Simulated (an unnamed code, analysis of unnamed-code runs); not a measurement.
# Calculated records

### LiCl (Fm-3m):Li_i (0), local modes and isotope shifts

The cell holds 55 atoms: 28 Li and 27 Cl. Its edges and angles: a = 10.923 Å, b = 10.923 Å, c = 10.923 Å, α = 60.0°, β = 60.0°, γ = 60.0°. It derives from LiCl (space group Fm-3m). Nearest the centre at fractional (0.250, 0.917, 0.250): Li55 at 0.01 Å, Cl16 at 2.25 Å, Cl14 at 2.26 Å, Cl2 at 2.26 Å, Cl32 at 2.27 Å, Li3 at 2.68 Å, Li33 at 2.70 Å, Li21 at 2.70 Å.

| Property | Result |
| --- | --- |
| method | plane-wave PAW DFT, PBE; finite-displacement force constants among the atoms nearest to a defect, the others at rest; PAW set soft_1 |
| program | unnamed code |
| settings | cutoff 420 eV, 1×1×1 k-mesh, smearing width 0.01 eV, host energy dense -643.918 eV/atom, host miss at planned k 0.0253827 eV/atom, planned k 1x1x1 Gamma-centred, sites displaced 17, PAW set soft 1, cell from the host's, relaxed in a run of its own |
| cost | 1 run, 11 min in all on 4 threads of Arm Neoverse V1, shared host (the runs of this entry) |
| notes | The run is spin-polarised, with a total moment of 1.00 μB a cell (absolute 1.04). One k-point samples the zone, so gaps and level spacings can miss the band edges. Limits: harmonic modes at zero temperature, the far atoms held, one cell of 55 atoms sampled at the zone centre, and PBE’s own bond lengths, which move frequencies by a few per cent. |
| atoms displaced | 17 |
| highest modes | 458, 457, 454, 332 cm⁻¹ |
| highest mode lies on | Li55, share 0.81 |

The highest mode among the displaced atoms lies at 458 cm⁻¹, with a share of 0.81 on Li55. More than 3 % above the host's highest zone-centre mode (383 cm⁻¹, from a linear-response run of the host's unit cell, which may be at another functional or a lower cutoff, so it is good to some per cent) lie 458 cm⁻¹ (Li55), 457 cm⁻¹ (Li55), 454 cm⁻¹ (Li55). A mode above the host's spectrum can't spread into the crystal, and holding atoms can only lower the highest mode, so that one is local unless the host has higher modes off the zone centre.

[Hosts, paths, dates, database ids (printed as entryN), source tags and the programs' standing remarks are cut or masked in the printed files.]
